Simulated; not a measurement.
# The self-interstitial Mg_i (4-fold void) in MgH2 (P4_2/mnm) at charge +1, part 2 of 3

How does the lattice of MgH2 (P4_2/mnm) respond to Mg_i (4-fold void) at charge +1, and which states lie at the filling edge? The model is a cell of 96 host atoms with 1 Mg put in.

Plane-wave PAW DFT, PBE and PBEsol; relaxation and single points of a defect supercell at fixed charge in a uniform background.

So far: The starting structure; Relaxing the atoms, PBE.

**3. Single point on the relaxed structure**

Level of this step: plane-wave PAW DFT, PBE; single point of a charged defect supercell on the structure relaxed with PBE.

The relaxed structure is kept and the sampling changed to a 2×2×2 shifted mesh. This run also reports how far each state near the gap is spread, and the spin density at the nuclei.

The sampling is now a 2×2×2 shifted mesh.

qp1_M1.point/input.yaml reads:

```yaml
crystal:
  checkpoint: "../qp1_M1.relax.run"
  host: checkpoint
total_charge: 1
basis:
  ecutwfc: 420
  xc_grid: 2
hamiltonian:
  xc: pbe
kpoints:
  mp_grid: { grid: [2, 2, 2], shift: [0.5, 0.5, 0.5] }
magnetization:
  spin_polarized: true
  initial_magnetization: 1
  spin_locking: { lock_magnetization: hard }
scf:
  occupations: { method: fermi_dirac, width: 0.01 }
  max_iter: 60
output:
  forces: true
  eigenvalues: true
  charged_corrections:
    epsilon: [3.95, 3.95, 4.0]
    static_epsilon: [11.34, 11.34, 8.61]
    defect_position: [0.4375, 0.6875, 0.5625]
  eigenstates: { localisation: true }
  populations: true
  efg: {}
  band_densities: [{ bands: [v1, v1] }, { bands: [c1, c1] }]
  write_density: true
  write_potential: true
  volumetric_format: npy
checkpoint:
  read: "../qp1_M1.relax.run"
  write: "../qp1_M1.point.run"
  compress: false
  write_wavefunctions: false
  write_every: 100000
```

Run with:

```console
$ dft run input.yaml --threads 4 --pin off --max-ram 6594MiB --backend cpu --events-out ev --progress --plain --runs-dir out
```

Numbers of over 12 decimals in the logs are rounded to 6 here.

The log of the run:

```text
[...]
crystal.checkpoint: the structure is that of <dir>, a `relax` run, at its step 8: its result, under pbe at a charge of 1 e; 97 atoms read, 0 with a starting moment; crystal.structure_sha256 for this input is
[...]
Crystal: 97 atoms, lattice volume = 983.289 Å³
Basis set: ecut = 420 eV, 19225 PW (Γ), exchange–correlation on 150×150×180 points (8 copies of the dense FFT grid, shifted against one another)
Bands: 294, of which v1, the nominal top of the filled ones, is band 197 counted from 1 (196 counted from 0)
Symmetry: 1 space group operations
[...]
k-points: 4 of 8 (time reversal used)
[...]
Starting moments: Σ|m| = 1 μB on 97 of 97 sites; this step starts from the density that it was given
[...]
iter 1 solved again at ethr=6.38e-6 eV; its pass at ethr=3.10e-3 eV (dr2=2.51e-2 eV) is discarded
[...]
SCF iter   8: F=-64520.936121 eV  HF=-64520.936121 eV  |F-HF|=2.91e-11  |Δ(HF+E_count)|=  9.02e-10  Δρ=3.87e-8 (↑3.87e-8 ↓3.83e-8)  dr2=3.71e-11  dr2_m=1.63e-12  M=1.000 μB ∫|m|=1.082 μB  ethr=1.00e-12  ⟨swp⟩=4.0  Hψ=8997  notcnv=0
SCF 1 converged in 8 iterations: F = -64520.936121 eV  dr2 = 3.71e-11
[...]
SCF converged after 8 iterations
Stability checked in part: among states of this total moment the steps that led to this state did not find it unstable. No probe was made; neither looks for a lower state of another moment (fixed_total_moment; see scf.lower_state_search)
an eigenvalue changed by more than its tolerance at an iteration that met the thresholds in force, so the SCF went on 1 time: the last check was not made
the last check of whether an eigenvalue changes by more than its tolerance under the output density was not made (no_room)
Magnetization: 1.0000 μB (197.0000 up, 196.0000 down)
Absolute magnetization: 1.0816 μB (∫|ρ↑−ρ↓|, with the PAW one-centre terms)
[...]
Per-site moments (μB) at R_I (Å): [(0.00294914, 0.795844), (0.00267285, 0.788538), (0.00289186, 0.798747), [... 94 left out ...]
Free energy (F): -64520.936121 eV
[...]
Internal energy: -64520.936097 eV  (E = F + TS)
E sigma→0 (E₀):  -64520.936109 eV
Entropy (-TS):   -0.000024 eV (-0.000 meV/atom)
Fermi energy:    5.846191 (↑ 5.939538, ↓ 3.897624) eV
[...]
--- Forces (eV/Å), atoms counted from 1 ---
  atom   1  Mg     0.00962127     0.00412021    -0.00152836
  atom   2  Mg     0.00312567     0.00698645    -0.01685104
  [... 37 atoms left out ...]
  atom  40  Mg     0.00161708     0.00350720    -0.01149771
  [... 1 atom left out ...]
  atom  42  H      0.00194605    -0.01482464     0.02635009
  atom  43  H      0.02661880    -0.02164139    -0.01263334
  atom  44  H      0.00758066    -0.02100103    -0.00010279
  [... 8 atoms left out ...]
  atom  53  H     -0.01752389    -0.02562635    -0.02282295
  [... 28 atoms left out ...]
  atom  82  H      0.01531400     0.01461518    -0.01487766
  atom  83  H     -0.00623905     0.02084410    -0.00143245
  [... 3 atoms left out ...]
  atom  87  Mg    -0.00435944    -0.00530861    -0.01306243
  [... 5 atoms left out ...]
  atom  93  H      0.00498484     0.01552198     0.02918024
  [... 3 atoms left out ...]
  atom  97  Mg    -0.00086473     0.00591752    -0.00064442
  max |Σ_I F_I| component: 1.20e-6 eV/Å
--- PAW observables at the nuclei: V_zz in 10²¹ V/m², potentials from the cell's mean, atoms counted from 1 ---
  [... 78 lines on atoms farther from the defect left out ...]
  atom  40  Mg V_zz =    -0.831528   η = 0.6665   by run symmetry: allowed
            electrostatic potential = -1097.241118 V   contact ρ = 7797.594256 e/Å³   contact ρ_s (e/Å³): all electrons +0.356105, valence +0.355397
  [... 2 lines on atoms farther from the defect left out ...]
  atom  42  H  V_zz =    -0.303444   η = 0.5923   by run symmetry: allowed
[...]
atom  43  H  V_zz =    -0.497585   η = 0.7930   by run symmetry: allowed
[...]
atom  44  H  V_zz =    +0.196215   η = 0.5485   by run symmetry: allowed
[...]
atom  53  H  V_zz =    -0.303181   η = 0.5662   by run symmetry: allowed
[...]
atom  82  H  V_zz =    -0.301327   η = 0.5220   by run symmetry: allowed
[...]
atom  83  H  V_zz =    +0.197128   η = 0.5462   by run symmetry: allowed
[...]
atom  87  Mg V_zz =    -0.831535   η = 0.6811   by run symmetry: allowed
[...]
atom  93  H  V_zz =    -0.302957   η = 0.5889   by run symmetry: allowed
[...]
atom  97  Mg V_zz =    -1.601050   η = 0.6116   by run symmetry: allowed
[...]
F Makov-Payne    = n/a  (the rows are of the electrons' constant alone; dft place-levels tells what screens the charge)
[...]
--- Band table (eV; the first three rows and the last of 8) ---
[...]
[... further k-points left out ...]
--- Löwdin populations: 97 sites ---
  site symbol       q [e]    m [muB]
     0     Mg      8.5644     0.0222
     1     Mg      8.5568     0.0193
  [... 37 atoms left out ...]
    39     Mg      8.5843     0.0275
  [... 1 atom left out ...]
    41      H      1.6680    -0.0008
    42      H      1.6793    -0.0003
    43      H      1.6524    -0.0014
  [... 8 atoms left out ...]
    52      H      1.6678    -0.0010
  [... 28 atoms left out ...]
    81      H      1.6679    -0.0008
    82      H      1.6521    -0.0015
  [... 3 atoms left out ...]
    86     Mg      8.5870     0.0303
  [... 5 atoms left out ...]
    92      H      1.6679    -0.0010
  [... 3 atoms left out ...]
    96     Mg      8.6418     0.0059
  spilling = 0.007025 (of n_electrons = 393.000000)
--- Band densities, each state counted as filled ---
  window                                       electrons  max residual (eV)  cut levels
  bands: [v1, v1]                    1.000000 + 1.000000             2.1e-5           0
  bands: [c1, c1]                    1.000000 + 1.000000             8.2e-5           0
```

Run time: 3.4 min. Hardware: 4 threads of Arm Neoverse V2, shared host; peak memory 5.6 GiB; 13 min of CPU time.

Under PBE at a 2×2×2 shifted mesh the largest force component on this structure is 0.05 eV/Å.

States next to the filling edge at the first k-point, on the run's own zero (eigenstates.tsv). The participation number counts the atoms that a state is spread over, of 97; bands count from 0.

| spin | band | energy (eV) | occupation | participation | largest share on | share |
| --- | --- | --- | --- | --- | --- | --- |
| down | 190 | 1.673 | 1.00 | 48.4 | H60 | 0.04 |
| down | 191 | 1.698 | 1.00 | 47.8 | H95 | 0.04 |
| down | 192 | 1.750 | 1.00 | 42.0 | H29 | 0.05 |
| down | 193 | 1.766 | 1.00 | 47.4 | H11 | 0.05 |
| down | 194 | 1.788 | 1.00 | 40.2 | H60 | 0.05 |
| down | 195 | 1.916 | 1.00 | 60.0 | H33 | 0.03 |
| down | 196 | 5.828 | 0.00 | 85.8 | Mg26 | 0.02 |
| down | 197 | 6.077 | 0.00 | 80.6 | Mg87 | 0.02 |
| down | 198 | 6.365 | 0.00 | 87.2 | H42 | 0.02 |
| down | 199 | 6.489 | 0.00 | 48.2 | H44 | 0.04 |
| down | 200 | 6.659 | 0.00 | 67.0 | H42 | 0.03 |
| up | 191 | 1.688 | 1.00 | 48.0 | H95 | 0.04 |
| up | 192 | 1.742 | 1.00 | 41.7 | H29 | 0.05 |
| up | 193 | 1.756 | 1.00 | 47.2 | H11 | 0.05 |
| up | 194 | 1.781 | 1.00 | 39.9 | H60 | 0.05 |
| up | 195 | 1.908 | 1.00 | 60.2 | H33 | 0.03 |
| up | 196 | 5.765 | 1.00 | 84.9 | Mg26 | 0.02 |
| up | 197 | 6.014 | 0.00 | 79.2 | H83 | 0.02 |
| up | 198 | 6.304 | 0.00 | 86.8 | H42 | 0.02 |
| up | 199 | 6.433 | 0.00 | 47.5 | H44 | 0.04 |
| up | 200 | 6.588 | 0.00 | 60.8 | H53 | 0.04 |
| up | 201 | 6.635 | 0.00 | 74.8 | H93 | 0.03 |

Valence electrons by atom (Löwdin), nearest atoms first, with the excess over far atoms of the same element, which can also hold differences between inequivalent host sites (the log counts sites from 0):

| atom | distance from the centre (Å) | electrons | excess |
| --- | --- | --- | --- |
| Mg97 | 0.74 | 8.642 | 0.082 |
| H42 | 1.59 | 1.668 | -0.014 |
| H93 | 1.59 | 1.668 | -0.014 |
| H44 | 1.99 | 1.652 | -0.030 |
| H83 | 1.99 | 1.652 | -0.030 |
| H53 | 2.53 | 1.668 | -0.015 |
| H82 | 2.53 | 1.668 | -0.014 |
| Mg40 | 2.61 | 8.584 | 0.024 |

The atoms' spheres hold 0.14 of the 1 μB, none over 0.01 μB.

Contact couplings A = (2/3) μ0 ge μB gN μN ρs / (2S h), for each element's most abundant magnetic isotope:

| atom | isotope | distance from the centre (Å) | contact spin density (e/Å³) | A (MHz) |
| --- | --- | --- | --- | --- |
| Mg26 | 25Mg | 2.87 | 0.449 | -18.2 |
| Mg85 | 25Mg | 2.87 | 0.440 | -17.8 |
| Mg63 | 25Mg | 3.39 | 0.387 | -15.7 |
| Mg87 | 25Mg | 2.62 | 0.387 | -15.7 |
| Mg74 | 25Mg | 4.37 | 0.377 | -15.3 |
| Mg37 | 25Mg | 3.18 | 0.372 | -15.1 |
| Mg49 | 25Mg | 4.37 | 0.371 | -15.1 |
| Mg14 | 25Mg | 3.18 | 0.370 | -15.0 |
| Mg40 | 25Mg | 2.61 | 0.356 | -14.4 |
| Mg76 | 25Mg | 3.39 | 0.356 | -14.4 |

Valence density in the ac plane at fractional y = 0.688, through the centre, with atoms of H within 0.45 Å of it. It is the smooth field of the valence electrons, not physical close to the nuclei.

Ten steps, logarithmic in the rise over the least value, from '0' (0.0 e/Å³) to '9' (4.1 e/Å³), each cell a mean:
```
2101234432111222210124443111223
5421123443211245532123454211235
6643222333210135654212333311124
4443335422100013454323432210002
1222236752100000123224785210000
0001113553111110001112587411110
1100011222112222111122233322222
3221122332112333222223332111233
3345423443221233322444444210122
1246853344322333222344344320001
0013553223322378632222222221000
0001233221111258842333321111100
2101234432111233432334432111223
5421134543211244432234443211235
6643222343210235653222333200134
4543233322100013554322222100012
1222236862100001233223675200000
0001125885211100001112699621110
1101122343222222100112257632222
3222233332112333222123333222233
3346534443111123335533444211123
2247863443210001236874344320001
0113553222210000012564333221000
0001233321111100001233322111110
```
Columns run along a (10.9 Å), rows up along c (12.8 Å). Atoms in or near the plane, at fractional coordinates: H at (0.02, 0.37), H at (0.02, 0.88), H at (0.53, 0.36), H at (0.53, 0.87).

Electrostatic potential energy in the ac plane at fractional y = 0.688, through the centre, with atoms of H within 0.45 Å of it. With pseudopotentials it is smooth inside the atoms' cores, unlike the true potential.

Values in eV, 13 rows by 16 columns, each cell a mean:
```
  5   6   5   4   5   6   6   6   6   7   5   4   5   6   6   5
 -5   3  -1  -2   4   7   7   6  -6   3   2   0   4   7   7   5
  7   6   0 -15 -10   3   7   7   7   6   1 -15 -14   1   7   8
  5   5   5   2  -1   2   5   6   5   3   4   1  -7  -2   5   6
  1  -8  -4   4   5   4   3   3   3  -3  -7   0   4   5   6   6
  5  -5 -15  -3   4   5  -1 -14  -8   0  -3  -2   3   7   8   7
  7   6   3   1   5   6   5  -5 -13  -2   4   3   5   6   7   7
 -4   5   5   3   4   7   7   4  -3   2   4   4   5   7   7   4
  3   4  -1  -8  -1   6   7   7  -1   3   1  -5  -1   5   7   7
  7   6   3 -11 -17  -1   6   7   7   6   3 -11 -20  -6   5   7
  3   0   3   4   1   2   5   5   3   0   4   4  -3  -3   3   5
  3 -11 -15   0   5   7   7   7   2 -14 -14   0   4   6   6   7
  7   3  -4  -2   4   6   7   7   7   2  -7  -2   4   7   7   8
```
Columns run along a (10.9 Å; values clipped at the 3rd and 97th percentile), rows up along c (12.8 Å). Atoms in or near the plane, at fractional coordinates: H at (0.02, 0.37), H at (0.02, 0.88), H at (0.53, 0.36), H at (0.53, 0.87).

**4. Single point, PBEsol**

PBEsol on the same structure is run to see how far the result rests on the functional, though not on the errors that semilocal functionals share; the sampling changes too, to the zone centre alone, so differences hold both changes.

The sampling is now the zone centre alone.

qp1_M1.pbesol/input.yaml reads:

```yaml
crystal:
  checkpoint: "../qp1_M1.relax.run"
  host: checkpoint
total_charge: 1
basis:
  ecutwfc: 420
  xc_grid: 2
hamiltonian:
  xc: pbesol
kpoints:
  mp_grid: { grid: [1, 1, 1] }
magnetization:
  spin_polarized: true
  initial_magnetization: 1
  spin_locking: { lock_magnetization: hard }
scf:
  occupations: { method: fermi_dirac, width: 0.01 }
  max_iter: 60
output:
  forces: true
  eigenvalues: true
  charged_corrections:
    epsilon: [3.95, 3.95, 4.0]
    static_epsilon: [11.34, 11.34, 8.61]
    defect_position: [0.4375, 0.6875, 0.5625]
checkpoint:
  read: "../qp1_M1.relax.run"
  write: "../qp1_M1.pbesol.run"
  compress: false
  write_wavefunctions: false
  write_every: 100000
```

The log of the run:

```text
[...]
Warning: checkpoint.read: hamiltonian.xc differs: saved pbe, current pbesol; the SCF iterates under this deck's functional from the saved state
[...]
Crystal: 97 atoms, lattice volume = 983.289 Å³
Basis set: ecut = 420 eV, 19225 PW (Γ), exchange–correlation on 150×150×180 points (8 copies of the dense FFT grid, shifted against one another)
Bands: 294, of which v1, the nominal top of the filled ones, is band 197 counted from 1 (196 counted from 0)
Symmetry: 1 space group operations
[...]
k-points: 1
[...]
SCF iter   7: F=-64119.276317 eV  HF=-64119.276317 eV  |F-HF|=3.57e-10  |Δ(HF+E_count)|=  8.00e-11  Δρ=5.25e-7 (↑5.25e-7 ↓4.49e-7)  dr2=1.09e-8  dr2_m=1.07e-10  M=1.000 μB ∫|m|=1.108 μB  ethr=2.54e-11  ⟨swp⟩=9.5  Hψ=2205  notcnv=0
SCF 1 converged in 7 iterations: F = -64119.276317 eV  dr2 = 1.09e-8
[...]
SCF converged after 7 iterations
[...]
Fermi energy:    5.538267 (↑ 5.538898, ↓ 3.758704) eV
[...]
--- Forces (eV/Å), atoms counted from 1 ---
  atom   1  Mg    -0.00671095    -0.00112740     0.00108427
  atom   2  Mg    -0.00170751     0.00138173    -0.00287150
  [... 37 atoms left out ...]
  atom  40  Mg    -0.01260541    -0.00591575     0.00800118
  [... 1 atom left out ...]
  atom  42  H      0.01926663    -0.01393906     0.01324454
  atom  43  H     -0.00078198    -0.00593062     0.00202291
  atom  44  H      0.03021281     0.02932653    -0.00186767
  [... 8 atoms left out ...]
  atom  53  H      0.00338799    -0.02206162    -0.00417492
  [... 28 atoms left out ...]
  atom  82  H     -0.00134427     0.01487037    -0.00224209
  atom  83  H     -0.02868917    -0.02972395     0.00022291
  [... 3 atoms left out ...]
  atom  87  Mg     0.01287447     0.00558053     0.01035907
  [... 5 atoms left out ...]
  atom  93  H     -0.01621232     0.01105674     0.01023783
  [... 3 atoms left out ...]
  atom  97  Mg    -0.00149184     0.00542182    -0.00053981
  max |Σ_I F_I| component: 3.56e-5 eV/Å
[...]
--- Band table (eV) ---
[...]
[key lines of the parts left out:]
Magnetization: 1.0000 μB (197.0000 up, 196.0000 down)
Free energy (F): -64119.276317 eV
```

It took 14 s on 4 threads; peak memory 1.9 GiB.

Under PBEsol at the zone centre alone the largest force component on this structure is 0.03 eV/Å. Filled and empty levels lie 0.04 eV apart, against 0.06 eV under PBE at the same k-points.

The atoms' spheres hold 0.17 of the 1 μB, none over 0.01 μB.

(Continued in part 3 of 3.)

[Logs are printed without paths, hosts, clocks, repeated set-up lines and the standing remarks that a program may print on its own settings, such as how far it seeks lower states.]

[Hosts, paths, dates, database ids (printed as entryN), source tags and the programs' standing remarks are cut or masked in the printed files.]

[A defect's name tells the site on which it was built; relaxed atoms can leave that site.]

[For some hosts the program warned that the k-mesh of the response run may be too coarse for force constants and the static dielectric constant; such warnings are not shown here.]
